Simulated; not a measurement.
## Magnetic state of GaFe3 from several starts

Does GaFe3 prefer parallel or opposed moments?

Calculated with an electronic-structure code; LDA; plane-wave spin-polarised DFT, collinear, default PAW files, self-consistent single point.

In doubt: warnings of the run leave room for a lower electronic state (steps 3, 4), so energies may not be the lowest and differences between runs may mislead.

## (1) Set-up

The structure is cubic, space group Pm-3m (No. 221). The conventional cell has a = 3.701 Å, b = 3.701 Å, c = 3.701 Å, α = 90.00°, β = 90.00°, γ = 90.00°. Ga has 12 Fe at 2.62 Å nearest. Fe has 4 Ga at 2.62 Å and 8 Fe at 2.62 Å nearest. Farther neighbours are not listed.

As a file:

```cif
data_structure
_symmetry_space_group_name_H-M 'P 1'
_symmetry_Int_Tables_number 1
_cell_length_a 3.7010
_cell_length_b 3.7010
_cell_length_c 3.7010
_cell_angle_alpha 90.000
_cell_angle_beta 90.000
_cell_angle_gamma 90.000
_cell_volume 50.69
loop_
_atom_site_label
_atom_site_type_symbol
_atom_site_fract_x
_atom_site_fract_y
_atom_site_fract_z
_atom_site_occupancy
Ga1 Ga 0.00000 0.00000 0.00000 1
Fe2 Fe 0.00000 0.50000 0.50000 1
Fe3 Fe 0.50000 0.00000 0.50000 1
Fe4 Fe 0.50000 0.50000 0.00000 1
```

## (2) Order 1, typed as ferro +++

A self-consistent run from these starting moments shows which magnetic state they lead to.

All moments start parallel, the simplest order.

input.yaml

```yaml
crystal:
  lattice:
    - [3.701, 0.0, 0.0]
    - [0.0, 3.701, 0.0]
    - [0.0, 0.0, 3.701]
  atoms:
    - { symbol: Ga, position: [0.0, 0.0, 0.0] }
    - { symbol: Fe, position: [0.0, 0.5, 0.5], spin: 2.8 }
    - { symbol: Fe, position: [0.5, 0.0, 0.5], spin: 2.8 }
    - { symbol: Fe, position: [0.5, 0.5, 0.0], spin: 2.8 }
magnetization:
  spin_polarized: true
kpoints:
  mp_grid: { grid: [10, 10, 10] }
hamiltonian:
  xc: lda
scf:
  occupations: { method: fermi_dirac, width: 0.15 }
checkpoint:
  write: ground.run
  compress: false
  write_wavefunctions: false
  write_every: 100000
```

Command:

```bash
$ dft run input.yaml --threads 2 --pin off --max-ram 5120MiB --backend cpu --events-out ev --progress --plain --runs-dir out
```

Numbers of over 12 decimals in the logs are rounded to 6 here.

The program printed:

```text
band count auto-derived: 43 (N_el = 61.0; filled up to band 31; 42 by the electrons, moments and atoms)
Engine: dft, aarch64-unknown-linux-gnu
Pseudopotentials: kind: paw
Pseudopotential: Ga, paw, valence charge 13, recommended cutoff 420 eV (normal), Ga.paw
Pseudopotential: Fe, paw, valence charge 16, recommended cutoff 420 eV (normal), Fe.paw
Functional definition: SPW92
  exchange = slater_x
  correlation = pw_c
Crystal: 4 atoms, lattice volume = 50.694 Å³
Basis set: ecut = 420 eV, 1021 PW (Γ)
Bands: 43, of which v1, the nominal top of the filled ones, is band 31 counted from 1 (30 counted from 0)
Symmetry: 48 space group operations
Space group: Pm-3m (ITA 221), of the structure as read, at distance tolerance 3.7e-5 Å
Magnetic group: BNS 221.92 (UNI 1594), of the structure as read, at distance tolerance 3.7e-5 Å
k-points: 56 of 1000
Non-local potential: Ga, projectors of the file, l = 0: 2, l = 1: 2, l = 2: 3, l = 3: 1
Non-local potential: Fe, projectors of the file, l = 0: 3, l = 1: 2, l = 2: 3, l = 3: 1
PAW form: soft (Blöchl's): semilocal exchange-correlation on the pseudo side does not see the compensation charge
PAW frozen core: Ga, regenerated for the run's functional, and the local potential with it (the file was generated under x = pbe(κ = 0.804, μ = 0.219515), c = pbe(β = 0.066725))
PAW frozen core: Fe, regenerated for the run's functional, and the local potential with it (the file was generated under x = pbe(κ = 0.804, μ = 0.219515), c = pbe(β = 0.066725))
PAW one-centre angular grid: Ga, 590 points (default); XC on 64 Gauss nodes
PAW one-centre angular grid: Fe, 590 points (default); XC on 64 Gauss nodes
Initial density: superposition of atomic densities (chi_scale 0.1, normalization cell)
Starting moments: Σ|m| = 8.4 μB on 3 of 4 sites
Initial wavefunctions: pseudopotential atomic-orbital guess
Functional: x = slater, c = lda
SCF iter   1: F=—  HF=-16966.727109 eV  |F-HF|=—  |Δ(HF+E_count)|=         —  Δρ=7.83e-2 (↑7.83e-2 ↓4.10e-2)  dr2=3.24e0  dr2_m=6.73e-1  M=6.608 μB ∫|m|=6.858 μB  β_m=0.30  ethr=3.10e-3  ⟨swp⟩=5.5  Hψ=16138  notcnv=0  defer=53
Mixer restart at iter 1: flushing history
preconditioner: auto → Kerker (q_TF=auto, 2.814 Å⁻¹)  [metal: Δε(μ)=0.005 eV  Ē_g=11.086 eV  σ=0.150 eV  W_gap=0.01  n_scr=18 (ndim 8)  ℏωp=31.7 eV  f_vac=0.000  D(μ)=2.78/eV (n_scr^D=26)]
spin=Collinear: Kerker preconditioning applied to the charge; magnetization (m = ρ↑ − ρ↓) channel mixes plain (no charge-response kernel on spin).
SCF iter   2: F=—  HF=-16965.548608 eV  |F-HF|=—  |Δ(HF+E_count)|=    1.18e0  Δρ=2.49e-2 (↑1.97e-2 ↓2.49e-2)  dr2=5.13e-1  dr2_m=1.09e-1  M=6.947 μB ∫|m|=7.242 μB  β_m=0.36  ethr=3.10e-3  ⟨swp⟩=2.3  Hψ=7747  notcnv=0  defer=185
SCF iter   3: F=—  HF=-16966.202463 eV  |F-HF|=—  |Δ(HF+E_count)|=   6.54e-1  Δρ=1.47e-2 (↑9.65e-3 ↓1.47e-2)  dr2=3.06e-1  dr2_m=2.77e-2  M=6.983 μB ∫|m|=7.305 μB  β_m=0.67  ethr=8.41e-4  ⟨swp⟩=2.0  Hψ=5610  notcnv=0  defer=185
SCF iter   4: F=—  HF=-16966.955232 eV  |F-HF|=—  |Δ(HF+E_count)|=   7.53e-1  Δρ=8.72e-3 (↑8.72e-3 ↓6.95e-3)  dr2=2.03e-1  dr2_m=1.60e-3  M=6.914 μB ∫|m|=7.267 μB  β_m=0.83  ethr=5.02e-4  ⟨swp⟩=2.2  Hψ=7423  notcnv=0  defer=185
SCF iter   5: F=—  HF=-16966.988094 eV  |F-HF|=—  |Δ(HF+E_count)|=         —  Δρ=5.28e-3 (↑5.28e-3 ↓5.12e-3)  dr2=2.84e-2  dr2_m=5.93e-5  M=6.839 μB ∫|m|=7.196 μB  β_m=0.83  ethr=3.33e-4  ⟨swp⟩=2.1  Hψ=8949  notcnv=0  defer=193
Mixer restart at iter 5: flushing history
SCF iter   6: F=—  HF=-16967.002577 eV  |F-HF|=—  |Δ(HF+E_count)|=   1.45e-2  Δρ=4.55e-3 (↑4.55e-3 ↓3.20e-3)  dr2=1.46e-2  dr2_m=1.35e-3  M=6.870 μB ∫|m|=7.234 μB  β_m=0.64  ethr=4.66e-5  ⟨swp⟩=3.1  Hψ=9321  notcnv=0  defer=194
SCF iter   7: F=—  HF=-16966.979284 eV  |F-HF|=—  |Δ(HF+E_count)|=   2.33e-2  Δρ=1.36e-3 (↑6.23e-4 ↓1.36e-3)  dr2=1.48e-3  dr2_m=8.56e-5  M=6.859 μB ∫|m|=7.220 μB  β_m=0.82  ethr=2.39e-5  ⟨swp⟩=2.3  Hψ=8388  notcnv=0  defer=191
SCF iter   8: F=—  HF=-16966.979986 eV  |F-HF|=—  |Δ(HF+E_count)|=   7.02e-4  Δρ=1.67e-3 (↑1.67e-3 ↓5.55e-4)  dr2=1.20e-3  dr2_m=1.70e-4  M=6.872 μB ∫|m|=7.236 μB  β_m=0.64  ethr=2.43e-6  ⟨swp⟩=2.2  Hψ=8656  notcnv=0  defer=191
SCF iter   9: F=—  HF=-16966.979638 eV  |F-HF|=—  |Δ(HF+E_count)|=   3.47e-4  Δρ=4.34e-4 (↑4.34e-4 ↓1.38e-4)  dr2=4.78e-5  dr2_m=1.82e-5  M=6.868 μB ∫|m|=7.231 μB  β_m=0.82  ethr=1.97e-6  ⟨swp⟩=2.0  Hψ=6983  notcnv=0  defer=191
SCF iter  10: F=—  HF=-16966.979659 eV  |F-HF|=—  |Δ(HF+E_count)|=   2.13e-5  Δρ=5.64e-5 (↑5.64e-5 ↓2.82e-5)  dr2=1.21e-6  dr2_m=5.52e-7  M=6.867 μB ∫|m|=7.230 μB  β_m=0.86  ethr=7.84e-8  ⟨swp⟩=2.0  Hψ=8280  notcnv=0  defer=191
SCF iter  11: F=—  HF=-16966.979660 eV  |F-HF|=—  |Δ(HF+E_count)|=   3.82e-7  Δρ=1.27e-5 (↑1.27e-5 ↓1.15e-5)  dr2=2.90e-7  dr2_m=1.32e-9  M=6.867 μB ∫|m|=7.230 μB  β_m=0.93  ethr=1.98e-9  ⟨swp⟩=2.6  Hψ=7564  notcnv=0  defer=191
SCF iter  12: F=—  HF=-16966.979660 eV  |F-HF|=—  |Δ(HF+E_count)|=   1.26e-8  Δρ=3.94e-6 (↑3.94e-6 ↓1.82e-6)  dr2=6.99e-9  dr2_m=2.59e-9  M=6.867 μB ∫|m|=7.230 μB  β_m=0.97  ethr=4.75e-10  ⟨swp⟩=2.0  Hψ=6160  notcnv=0  defer=191
SCF iter  13: F=-16966.979660 eV  HF=-16966.979660 eV  |F-HF|=2.55e-9  |Δ(HF+E_count)|=   1.43e-9  Δρ=1.30e-6 (↑1.30e-6 ↓1.30e-6)  dr2=3.32e-9  dr2_m=5.54e-12  M=6.867 μB ∫|m|=7.230 μB  ethr=1.15e-11  ⟨swp⟩=1.2  Hψ=12238  notcnv=0
SCF 1 converged in 13 iterations: F = -16966.979660 eV  dr2 = 3.32e-9
  greatest PAW one-centre occupation: 1.003 electrons in one spin orbital (limit 2), on the Fe atom at site 1 (counted from 0), in its partial waves of l = 1
SCF converged after 13 iterations
Magnetization: 6.8669 μB (33.9334 up, 27.0666 down)
Absolute magnetization: 7.2269 μB (∫|ρ↑−ρ↓|, with the PAW one-centre terms)
Spin contamination: 0.1134 ħ² per cell (⟨S²⟩ above its minimum at these occupations)
Per-site moments (μB) at R_I (Å): [(-0.086180, 1.079513), (2.324140, 1.079513), (2.324140, 1.079513), (2.324140, 1.079513)]
Free energy (F): -16966.979660 eV
Harris-Foulkes:  -16966.979660 eV  (|F-HF|=2.55e-9)
Internal energy: -16966.755277 eV  (E = F + TS)
E sigma→0 (E₀):  -16966.867468 eV
Entropy (-TS):   -0.224383 eV (-56.096 meV/atom)
Fermi energy:    15.850041 eV
--- Per-component energies (eV) ---
  E_band       = -711.154472
  E_kinetic    = 1165.307060
  E_local      = -8161.865829  (includes V_loc(G=0)·N_el)
  E_nonlocal   = 1098.306718
  E_hartree    = 3505.183367
  E_xc         = -418.647968
  E_vxc        = -511.336497  (∫ρ·V_xc dr)
  E_paw        = -5831.221011  (= ΣΔE_a)
  E_vpaw       = -1311.929477  (= ΣTr[D̂ρ^β])
  E_aug_tail   = 0.002228  (compensation charges beyond the density's cutoff)
  E_ewald      = -8326.752927
  E_core_change = 2.933087  (= ΣΔE_core)
  E_smearing   = -0.224383  (= −TS)
  E_closure    = 0.000000  (closes the sum)
  Σ components = -16966.979660   (vs F -16966.979660, Δ=0.00e0)
```

Elapsed: 11 s, on 2 threads of Arm Neoverse V1, shared host; peak memory 0.49 GiB.

Site moment by atom:

```tsv
atom	site moment (μB)
Ga1	-0.09
Fe2	2.32
Fe3	2.32
Fe4	2.32
```

The run ends ferromagnetic, with moments up to 2.32 μB.

## (3) Start 2: antiferro q=(0,0,1/2) +−−++−

Wavevectors q are in fractions of the reciprocal vectors of the first cell as typed.

Now an order with opposed moments, at the same cutoff and smearing.

This order needs a doubled cell of 8 atoms.

input.yaml, the sections that differ from step 2:

```yaml
crystal:
  lattice:
    - [3.701, 0.0, 0.0]
    - [0.0, 3.701, 0.0]
    - [0.0, 0.0, 7.402]
  atoms:
    - { symbol: Ga, position: [0.0, 0.0, 0.0] }
    - { symbol: Ga, position: [0.0, 0.0, 0.5] }
    - { symbol: Fe, position: [0.0, 0.5, 0.25], spin: 2.8 }
    - { symbol: Fe, position: [0.0, 0.5, 0.75], spin: -2.8 }
    - { symbol: Fe, position: [0.5, 0.0, 0.25], spin: -2.8 }
    - { symbol: Fe, position: [0.5, 0.0, 0.75], spin: 2.8 }
    - { symbol: Fe, position: [0.5, 0.5, 0.0], spin: 2.8 }
    - { symbol: Fe, position: [0.5, 0.5, 0.5], spin: -2.8 }
kpoints:
  mp_grid: { grid: [10, 10, 5] }
output:
  write_density: true
  write_potential: true
  elf: true
  volumetric_format: npy
# magnetization, hamiltonian, scf, checkpoint: as in step 2
```

The program printed:

```text
[...]
Crystal: 8 atoms, lattice volume = 101.388 Å³
Basis set: ecut = 420 eV, 1993 PW (Γ)
Bands: 85, of which v1, the nominal top of the filled ones, is band 61 counted from 1 (60 counted from 0)
Symmetry: 8 space group operations
[...]
k-points: 63 of 500 (time reversal used)
[...]
Starting moments: Σ|m| = 16.8 μB on 6 of 8 sites
Starting magnetic order: antiferromagnet; a translation exchanges its spin sublattices: spin-degenerate at every k-point
[...]
SCF iter   1: F=—  HF=-33932.954438 eV  |F-HF|=—  |Δ(HF+E_count)|=         —  Δρ=7.52e-2 (↑7.52e-2 ↓7.52e-2)  dr2=6.70e0  dr2_m=2.90e0  M=0.000 μB ∫|m|=12.558 μB  β_m=0.30  ethr=3.10e-3  ⟨swp⟩=5.0  Hψ=17302  notcnv=0  defer=164
[...]
SCF iter  15: F=-33932.870806 eV  HF=-33932.870806 eV  |F-HF|=1.12e-8  |Δ(HF+E_count)|=   1.30e-9  Δρ=1.77e-6 (↑1.77e-6 ↓1.77e-6)  dr2=1.17e-8  dr2_m=5.79e-10  M=0.000 μB ∫|m|=12.375 μB  ethr=4.20e-12  ⟨swp⟩=7.0  Hψ=21123  notcnv=0
SCF 1 converged in 15 iterations: F = -33932.870806 eV  dr2 = 1.17e-8
[...]
WARN: an SCF from ferromagnetic starting moments (0.00, 0.00, -2.80, -2.80, -2.80, -2.80, -2.80, -2.80 Bohr magnetons, atom by atom) was not made, by what the run has read of turns of its moments that order reads lower: the deck asks for what bars it, or types moments that do (magnetization.spin_polarized, in the input reference, names some of the keys), or the run goes by scf.lower_state_search: light, the default, which as a rule tries one only behind a close that has lost an order of both signs, or on which an open d or half-filled 4f shell of a PAW file has lost a moment that was set nearer to Hund's than to what is left; [rest of the remark cut]
SCF converged after 15 iterations
Magnetization: 0.0000 μB (61.0000 up, 61.0000 down)
Absolute magnetization: 12.3794 μB (∫|ρ↑−ρ↓|, with the PAW one-centre terms)
[...]
Per-site moments (μB) at R_I (Å): [(-0.021052, 1.079513), (0.021052, 1.079513), (1.968588, 1.079513), (-1.968588, 1.079513), (-1.968588, 1.079513), (1.968588, 1.079513), (2.037193, 1.079513), (-2.037193, 1.079513)]
Free energy (F): -33932.870806 eV
[...]
Internal energy: -33931.991005 eV  (E = F + TS)
E sigma→0 (E₀):  -33932.430905 eV
Entropy (-TS):   -0.879801 eV (-109.975 meV/atom)
Fermi energy:    15.836771 eV
[...]
--- Band table (eV; the first three rows and the last of 126) ---
  k-point 0 ↑: bands = [... 57 lower, 15.6534, 15.8883, 16.0101, 16.1161, 16.2834, 16.2834, 16.2898, 16.7298, ... 20 higher]
  k-point 1 ↑: bands = [... 57 lower, 15.6032, 15.8864, 15.9968, 16.1164, 16.1581, 16.2187, 16.2187, 16.6960, ... 20 higher]
  k-point 2 ↑: bands = [... 57 lower, 15.6642, 15.8834, 15.9096, 16.0916, 16.0916, 16.1669, 16.2115, 16.6356, ... 20 higher]
  k-point 62 ↓: bands = [... 57 lower, 15.0947, 15.0947, 15.4047, 15.5559, 15.6996, 16.0196, 16.2053, 16.2053, ... 20 higher]
```

It took 76 s on 2 threads; peak memory 0.91 GiB.

Site moment by atom:

```tsv
atom	site moment (μB)
Ga1	-0.02
Ga2	0.02
Fe3	1.97
Fe4	-1.97
Fe5	-1.97
Fe6	1.97
Fe7	2.04
Fe8	-2.04
```

The run ends antiferromagnetic, with moments up to 2.04 μB, 136 meV an atom above the first run in free energy.

## (4) Run 3 (antiferro q=(0,0,1/2) +−+−+−)

The density is converged from the given moments; the state reached depends on that start.

The cell is doubled to 8 atoms to hold this order.

input.yaml, the sections that differ from step 3:

```yaml
crystal:
  lattice:
    - [3.701, 0.0, 0.0]
    - [0.0, 3.701, 0.0]
    - [0.0, 0.0, 7.402]
  atoms:
    - { symbol: Ga, position: [0.0, 0.0, 0.0] }
    - { symbol: Ga, position: [0.0, 0.0, 0.5] }
    - { symbol: Fe, position: [0.0, 0.5, 0.25], spin: 2.8 }
    - { symbol: Fe, position: [0.0, 0.5, 0.75], spin: -2.8 }
    - { symbol: Fe, position: [0.5, 0.0, 0.25], spin: 2.8 }
    - { symbol: Fe, position: [0.5, 0.0, 0.75], spin: -2.8 }
    - { symbol: Fe, position: [0.5, 0.5, 0.0], spin: 2.8 }
    - { symbol: Fe, position: [0.5, 0.5, 0.5], spin: -2.8 }
# magnetization, kpoints, hamiltonian, scf, checkpoint: as in step 3
# output: removed
```

The program printed:

```text
[...]
Crystal: 8 atoms, lattice volume = 101.388 Å³
Basis set: ecut = 420 eV, 1993 PW (Γ)
Bands: 85, of which v1, the nominal top of the filled ones, is band 61 counted from 1 (60 counted from 0)
Symmetry: 8 space group operations
[...]
k-points: 63 of 500 (time reversal used)
[...]
Starting moments: Σ|m| = 16.8 μB on 6 of 8 sites
[...]
Per-site moments (μB) at R_I (Å): [(-0.021355, 1.079513), (0.021355, 1.079513), (2.180475, 1.079513), (-2.180475, 1.079513), (2.180475, 1.079513), (-2.180475, 1.079513), (2.113456, 1.079513), (-2.113456, 1.079513)]
Free energy (F): -33933.395540 eV
[...]
Internal energy: -33932.657332 eV  (E = F + TS)
E sigma→0 (E₀):  -33933.026436 eV
Entropy (-TS):   -0.738209 eV (-92.276 meV/atom)
Fermi energy:    15.894145 eV
[...]
[key lines of the parts left out:]
SCF converged after 15 iterations
Magnetization: 0.0000 μB (61.0000 up, 61.0000 down)
```

Wall time 60 s (2 threads); peak memory 0.89 GiB; 2 min of CPU time.

Site moment by atom:

```tsv
atom	site moment (μB)
Ga1	-0.02
Ga2	0.02
Fe3	2.18
Fe4	-2.18
Fe5	2.18
Fe6	-2.18
Fe7	2.11
Fe8	-2.11
```

The run ends antiferromagnetic, with moments up to 2.18 μB, 70.5 meV an atom above the first run in free energy.

[end of part 1 of 2]

[Logs and program files are shortened in this print: banners, set-up blocks, solver, clock and traceback lines can be left out without a mark of their own.]

[Logs are printed without paths, hosts, clocks, repeated set-up lines and the standing remarks that a program may print on its own settings, such as how far it seeks lower states.]

[Hosts, paths, dates, database ids (printed as entryN), source tags and the programs' standing remarks are cut or masked in the printed files.]

[Where a cell is said to come from a database of computed structures, the database is the Materials Project.]
